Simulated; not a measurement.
# Cost against accuracy in the optics of NaNi2N2 (model structure), part 2 of 2

How far do the settings move the optical read-outs of NaNi2N2 (model structure)? The cell was made here by substitution or stacking, whether or not such a phase is known. It was built so: All Li replaced by Na and P replaced by N in the I4/mmm structure of LiNi2P2.

DFT, PBE+U, plane-wave PAW, default files, scalar-relativistic, independent-particle optical response without local fields.

So far. Step 4 (Line shape, Methfessel-Paxton): The conductivity's main peak above 1 eV goes from 12.4 to 12.3 eV and the Drude plasma energy along the first axis stays at 3.19 eV, at about the same cost. Step 5 (Sum at the mesh points, 10×10×10): The Drude plasma energy along the first axis goes from 3.19 to 3.04 eV, in 43 % of the base run's time.

In doubt: warnings of the run leave room for a lower electronic state, so energies may not be the lowest and differences between runs may mislead.

### 6. Norm-conserving files

Norm-conserving potentials need a higher cutoff and treat the core region otherwise than PAW, so they check the potentials.

This step: DFT, PBE+U, plane waves, norm-conserving files, scalar-relativistic, independent-particle optical response without local fields.

Contents of input.yaml:

```yaml
crystal:
  lattice:
    - [-1.8711650195, 1.5483539973, 6.0385605847]
    - [1.8711650195, -1.5483539973, 6.0385605847]
    - [1.8711650195, 1.5483539973, -6.0385605847]
  atoms:
    - { symbol: Ni, position: [-0.0877085285, 0.7127370907, 0.1995543808], spin: 1.0 }
    - { symbol: Ni, position: [0.4868172901, 0.2872629093, 0.1995543808], spin: 1.0 }
    - { symbol: Na, position: [0.2003281448, 0.0, 0.2003281448] }
    - { symbol: "N", position: [0.7496659871, 0.5493844402, 0.2002815469] }
    - { symbol: "N", position: [0.6508971066, 0.4506155598, 0.2002815469] }
magnetization:
  spin_polarized: true
kpoints:
  mp_grid: { grid: [9, 9, 9] }
scf:
  occupations: { method: fermi_dirac, width: 0.05 }
hamiltonian:
  xc: pbe
  pseudopotentials: { kind: nc }
  hubbard: [{ species: Ni, l: d, u_eff: 6.2 }]
output:
  optics:
    e_range: [0, 30]
    de: 0.05
    sigma: 0.2
    drude_damping: 0.03
    nscf_kmesh: { grid: [10, 10, 10] }
    bands: { spectra_wanted_up_to: 22 }
```

The run is started by

```
$ dft run input.yaml --threads 4 --pin off --max-ram 8192MiB --backend cpu --events-out ev --progress --plain --runs-dir out
```

Numbers of over 12 decimals in the logs are rounded to 6 here.

The log of the run:

```text
basis.fft_grid_basis auto: the FFT boxes are laid along the combinations [[1, 0, 1], [0, 1, 1], [0, 0, 1]] of the cell's own vectors, 3.097, 3.742 and 6.509 Å long. The dense box has 40×48×80 points. Along the cell's own vectors, as sized, it would have 80×80×80, 3.33 times as many. Of the 4 symmetry operations that the crystal satisfies within crystal.symmetry.tolerance (time reversal apart; of a slab, those that ke [...]
Engine: dft, x86_64-unknown-linux-gnu
Pseudopotentials: kind: nc
Pseudopotential: Ni, nc, valence charge 18, recommended cutoff 1400 eV (normal), Ni.nc.paw
Pseudopotential: Na, nc, valence charge 9, recommended cutoff 1197.300995 eV (normal), Na.nc.paw
Pseudopotential: N, nc, valence charge 5, recommended cutoff 1240 eV (normal), N.nc.paw
Functional definition: PBE
  parameter kappa = 0.804
  parameter beta = 0.066725
  exchange = pbe_x(kappa = kappa, mu = beta*pi^2/3)
  correlation = pbe_c(beta = beta)
Crystal: 5 atoms, lattice volume = 69.980 Å³
Basis set: ecut = 1400 eV, 8367 PW (Γ), FFT grids on a1+a3, a2+a3, a3
Bands: 35, of which v1, the nominal top of the filled ones, is band 28 counted from 1 (27 counted from 0)
Symmetry: 4 space group operations
Space group: Imm2 (ITA 44), of the structure as read, at distance tolerance 4.1e-5 Å
Magnetic group: BNS 44.229 (UNI 327), of the structure as read, at distance tolerance 4.1e-5 Å
k-points: 125 of 729 (time reversal used)
Non-local potential: Ni, projectors of the file, l = 0: 2, l = 1: 2, l = 2: 2
Non-local potential: Na, projectors of the file, l = 0: 2, l = 1: 2
Non-local potential: N, projectors of the file, l = 0: 2, l = 1: 2
Initial density: superposition of atomic densities (chi_scale 0.1, normalization cell, long waves kept (reshape's long-wave potential 0.14 eV rms))
Starting moments: Σ|m| = 2 μB on 2 of 5 sites
Initial wavefunctions: pseudopotential atomic-orbital guess
Functional: x = pbe(κ = 0.804, μ = 0.219515), c = pbe(β = 0.066725)
SCF iter   1: F=—  HF=-11108.374108 eV  |F-HF|=—  |Δ(HF+E_count)|=         —  Δρ=1.97e-1 (↑8.78e-2 ↓1.97e-1)  dr2=5.72e1  dr2_m=2.53e0  M=0.306 μB ∫|m|=0.349 μB  β_m=0.30  ethr=3.10e-3  ⟨swp⟩=6.6  Hψ=38810  notcnv=0
preconditioner: auto → Kerker (q_TF=auto, 2.621 Å⁻¹)  [metal: Δε(μ)=0.007 eV  Ē_g=14.625 eV  σ=0.050 eV  W_gap=0.04  n_scr=20 (ndim 8)  ℏωp=27.0 eV  f_vac=0.000  D(μ)=1.02/eV (n_scr^D=2)]
spin=Collinear: Kerker preconditioning applied to the charge; magnetization (m = ρ↑ − ρ↓) channel mixes plain (no charge-response kernel on spin).
SCF iter   2: F=—  HF=-11100.704404 eV  |F-HF|=—  |Δ(HF+E_count)|=    7.67e0  Δρ=6.76e-2 (↑4.42e-2 ↓6.76e-2)  dr2=1.54e1  dr2_m=6.42e-1  M=0.639 μB ∫|m|=0.754 μB  β_m=0.30  ethr=3.10e-3  ⟨swp⟩=3.0  Hψ=20231  notcnv=0  defer=534
[...]
Mixer restart at iter 23: flushing history
SCF iter  24: F=-11100.094085 eV  HF=-11100.094085 eV  |F-HF|=7.44e-7  |Δ(HF+E_count)|=   1.22e-7  Δρ=1.67e-5 (↑1.40e-5 ↓1.67e-5)  dr2=7.87e-7  dr2_m=3.18e-9  M=2.158 μB ∫|m|=2.201 μB  β_m=1.00  ethr=6.10e-11  ⟨swp⟩=3.0  Hψ=17020  notcnv=0  κ⁻¹=1.0e0(r=1)
SCF iter  25: F=-11100.094085 eV  HF=-11100.094085 eV  |F-HF|=1.40e-8  |Δ(HF+E_count)|=   1.13e-7  Δρ=3.59e-6 (↑3.59e-6 ↓3.04e-6)  dr2=1.97e-8  dr2_m=3.46e-9  M=2.158 μB ∫|m|=2.201 μB  ethr=6.10e-11  ⟨swp⟩=1.3  Hψ=25621  notcnv=0
SCF 1 converged in 25 iterations: F = -11100.094085 eV  dr2 = 1.97e-8
NSCF: frozen V_eff on 171 k-points
WARN: the run was ended behind the SCF: a stop after 0 completed Lanczos steps of the optical spectra's completion. The result of record stands; what else was asked for is given out only as far as it was finished by then, or is formed of that. The run will not end as completed
SCF converged after 25 iterations
an eigenvalue changed by more than its tolerance at an iteration that met the thresholds in force, so the SCF went on 2 times, its first undamped step at iteration 23: the last check found none over its tolerance
Magnetization: 2.1580 μB (28.5790 up, 26.4210 down)
Absolute magnetization: 2.2013 μB (∫|ρ↑−ρ↓|)
Spin contamination: 0.0142 ħ² per cell (⟨S²⟩ above its minimum at these occupations)
Per-site moments (μB) at R_I (Å): [(0.932080, 0.813793), (0.932080, 0.813793), (0.00249706, 1.031574), (0.020009, 0.492048), (0.020009, 0.492048)]
Free energy (F): -11100.094085 eV
Harris-Foulkes:  -11100.094085 eV  (|F-HF|=1.40e-8)
Internal energy: -11100.079685 eV  (E = F + TS)
E sigma→0 (E₀):  -11100.086885 eV
Entropy (-TS):   -0.014400 eV (-2.880 meV/atom)
Fermi energy:    8.545902 eV
--- Per-component energies (eV) ---
  E_band       = -1138.633205
  E_kinetic    = 5746.388164
  E_local      = -11780.765938  (includes V_loc(G=0)·N_el)
  E_nonlocal   = -2400.546846
  E_hartree    = 4505.238795
  E_xc         = -1567.640798
  E_vxc        = -1663.326261  (∫ρ·V_xc dr)
  E_hubbard    = 1.799722  (on-site DFT+U / exact-exchange correction)
  E_vhub       = -50.861801  (the Hubbard potential's part of the band-sum identity)
  E_ewald      = -5604.552786
  E_smearing   = -0.014400  (= −TS)
  E_closure    = 0.000000  (closes the sum)
  Σ components = -11100.094085   (vs F -11100.094085, Δ=0.00e0)
--- Band table (eV; the first three rows and the last of 250) ---
  k-point 0 ↑: bands = [... 24 lower, 4.6656, 5.4081, 6.0583, 6.3972, 8.5624, 9.7349, 11.4866, 11.7085, ... 3 higher]
  k-point 1 ↑: bands = [... 24 lower, 4.7989, 5.4362, 5.8803, 6.4432, 8.4803, 9.4532, 11.9097, 12.1516, ... 3 higher]
  k-point 2 ↑: bands = [... 24 lower, 4.9857, 5.3735, 5.4947, 6.7790, 8.3476, 8.8985, 12.5143, 13.2233, ... 3 higher]
  k-point 124 ↓: bands = [... 24 lower, 6.2324, 6.8958, 9.1783, 9.2782, 9.9929, 12.0101, 12.6106, 13.5031, ... 3 higher]
Occupation matrices written to <dir>
Error: SIGTERM received: cancelled by the caller after 0 completed Lanczos steps of the optical spectra's completion, in an analysis behind the self-consistent cycle: that cycle's result was reported, and what else the deck asks for behind it is given out only as far as it was finished by then, or is formed of that: a new run makes the rest, from the state that this one saved, where it saved one
```

Elapsed: 18 min, on 4 threads of Intel Xeon 6975P-C (Granite Rapids), shared host; peak memory 6.2 GiB.

In the SCF lines HF is the Harris–Foulkes energy and dr2 the Hartree energy of the density residual, in eV; the loop may stop once dr2 is under the threshold and the program's other checks hold. Hψ counts applications of the Hamiltonian.

The run was cut off at the time limit after its SCF cycle had converged; no result of it is taken.

The program's message: “Error: SIGTERM received: cancelled by the caller after 0 completed Lanczos steps of the optical spectra's completion, in an analysis behind the self-consistent cycle: that cycle's result was reported, …”

### 7. Runs side by side

Missteps, static runs and runs along another axis are left out of this table.

Times are for 4 threads of Intel Xeon 6975P-C (Granite Rapids), shared host. The runs compared:

```tsv
no.	run	Drude plasma energy, first axis (eV)	time	memory (GiB)
1	spectrum	3.190	3.5 min	5.8
2	line width, 0.03 eV	3.190	4.3 min	5.9
3	line shape, Methfessel-Paxton	3.190	4.2 min	5.8
4	sum at the mesh points, 10×10×10 (k not converged)	3.037	89 s	2.9
```

### 8. Outcome

```yaml
main_peak_of_the_optical_conductivity_above_1_ev_first_axis: 12.4 eV
drude_plasma_energy_first_axis: 3.19 eV
```

What this shows: The Drude plasma energy along the first axis moves most in “sum at the mesh points, 10×10×10” (-5 %). It changes by under 1 % in “line width, 0.03 eV” and “line shape, Methfessel-Paxton”. Along x the bare Drude plasma energy is 3.2 eV; Re ε first rises through zero at 1.35 eV, far lower, because interband transitions screen the carriers. Im ε is 7.4 there, so the loss peak at that energy is weak. Across the runs of step 7 the Drude plasma energy, first axis runs from 3.04 eV (sum at the mesh points, 10×10×10 (k not converged)) to 3.19 eV (line width, 0.03 eV), while the wall time spans a factor of 2.9. In the base run ε includes the program's bounded estimate of what the bands above those summed add. The carriers' damping of 0.03 eV is typed, not computed; at 0.8 eV the carriers give 4 % of Im ε along the first axis; the rest comes from the sum over bands, which at low energy also holds close bands and the noise of the mesh. The magnetic state comes from one start and need not be the lowest. The Fermi-Dirac width of 0.05 eV acts as an electron temperature of 580 K in the carriers' term. Besides steps told in other documents, this task had 2 steps that ran out of time; those not told in a step above aren't shown.

[Logs are printed without paths, hosts, clocks, repeated set-up lines and the standing remarks that a program may print on its own settings, such as how far it seeks lower states.]

[Hosts, paths, dates, database ids (printed as entryN), source tags and the programs' standing remarks are cut or masked in the printed files.]
